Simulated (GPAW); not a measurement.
Computed results, one entry a study.

```cif
data_bao2
_symmetry_space_group_name_H-M 'Cmmm'
_symmetry_Int_Tables_number 65
_cell_length_a 3.8754
_cell_length_b 7.9209
_cell_length_c 3.6637
_cell_angle_alpha 90.000
_cell_angle_beta 90.000
_cell_angle_gamma 90.000
_cell_volume 112.47
loop_
_atom_site_label
_atom_site_type_symbol
_atom_site_symmetry_multiplicity
_atom_site_Wyckoff_symbol
_atom_site_fract_x
_atom_site_fract_y
_atom_site_fract_z
_atom_site_occupancy
Ba1 Ba 2 a 0.00000 0.00000 0.00000 1
O1 O 4 j 0.50000 0.09615 0.50000 1
_calc_subject 'BaO2 (Cmmm): G0W0 with GPAW, start to end'
_calc_method 'DFT, LDA, plane waves, PAW (and 1 further level or step)'
_calc_program 'GPAW 26.7.0'
_calc_settings_of_one_run 'cutoff 600 eV, GPAW PAW setups 1.2.1 data release, 4×4×4 k-mesh, nbands 268'
_calc_cost '3 runs, 3.9 min in all on 4 MPI ranks of Arm Neoverse N1, shared host (the runs of this entry)'
_calc_notes 'The cell and positions are those that the Materials Project relaxed with its own functionals (PBE, PBE+U or r2SCAN), kept fixed. Limits: no spin-orbit coupling. Bands and cutoff are finite, so the gap is not at the basis limit. The miss can reach some tenths of an eV and take either sign; the mesh is an error of its own. The 4×4×4 mesh is coarse for this cell, which bears on the long-range parts of exchange and screening.'
_calc_lda_gap '2.18 eV, indirect'
_calc_g0w0_gap_on_the_mesh '3.98 eV'
_calc_gw_settings '4×4×4 mesh, 120 bands, screening to 96 eV, Godby-Needs plasmon pole'
_calc_known_limits 'not at the basis limit; no spin-orbit coupling; coarse k mesh'
```

[Paths, hosts, dates, memory and timing lines, banners, echoed tables and standing remarks are left out of the program output.]

[Logs are printed without paths, hosts, clocks, repeated set-up lines and the standing remarks that a program may print on its own settings, such as how far it seeks lower states.]

[Runs of the session that timed out or met a known fault of the program may be left out.]

[Hosts, paths, dates, database ids (printed as entryN), source tags and the programs' standing remarks are cut or masked in the printed files.]
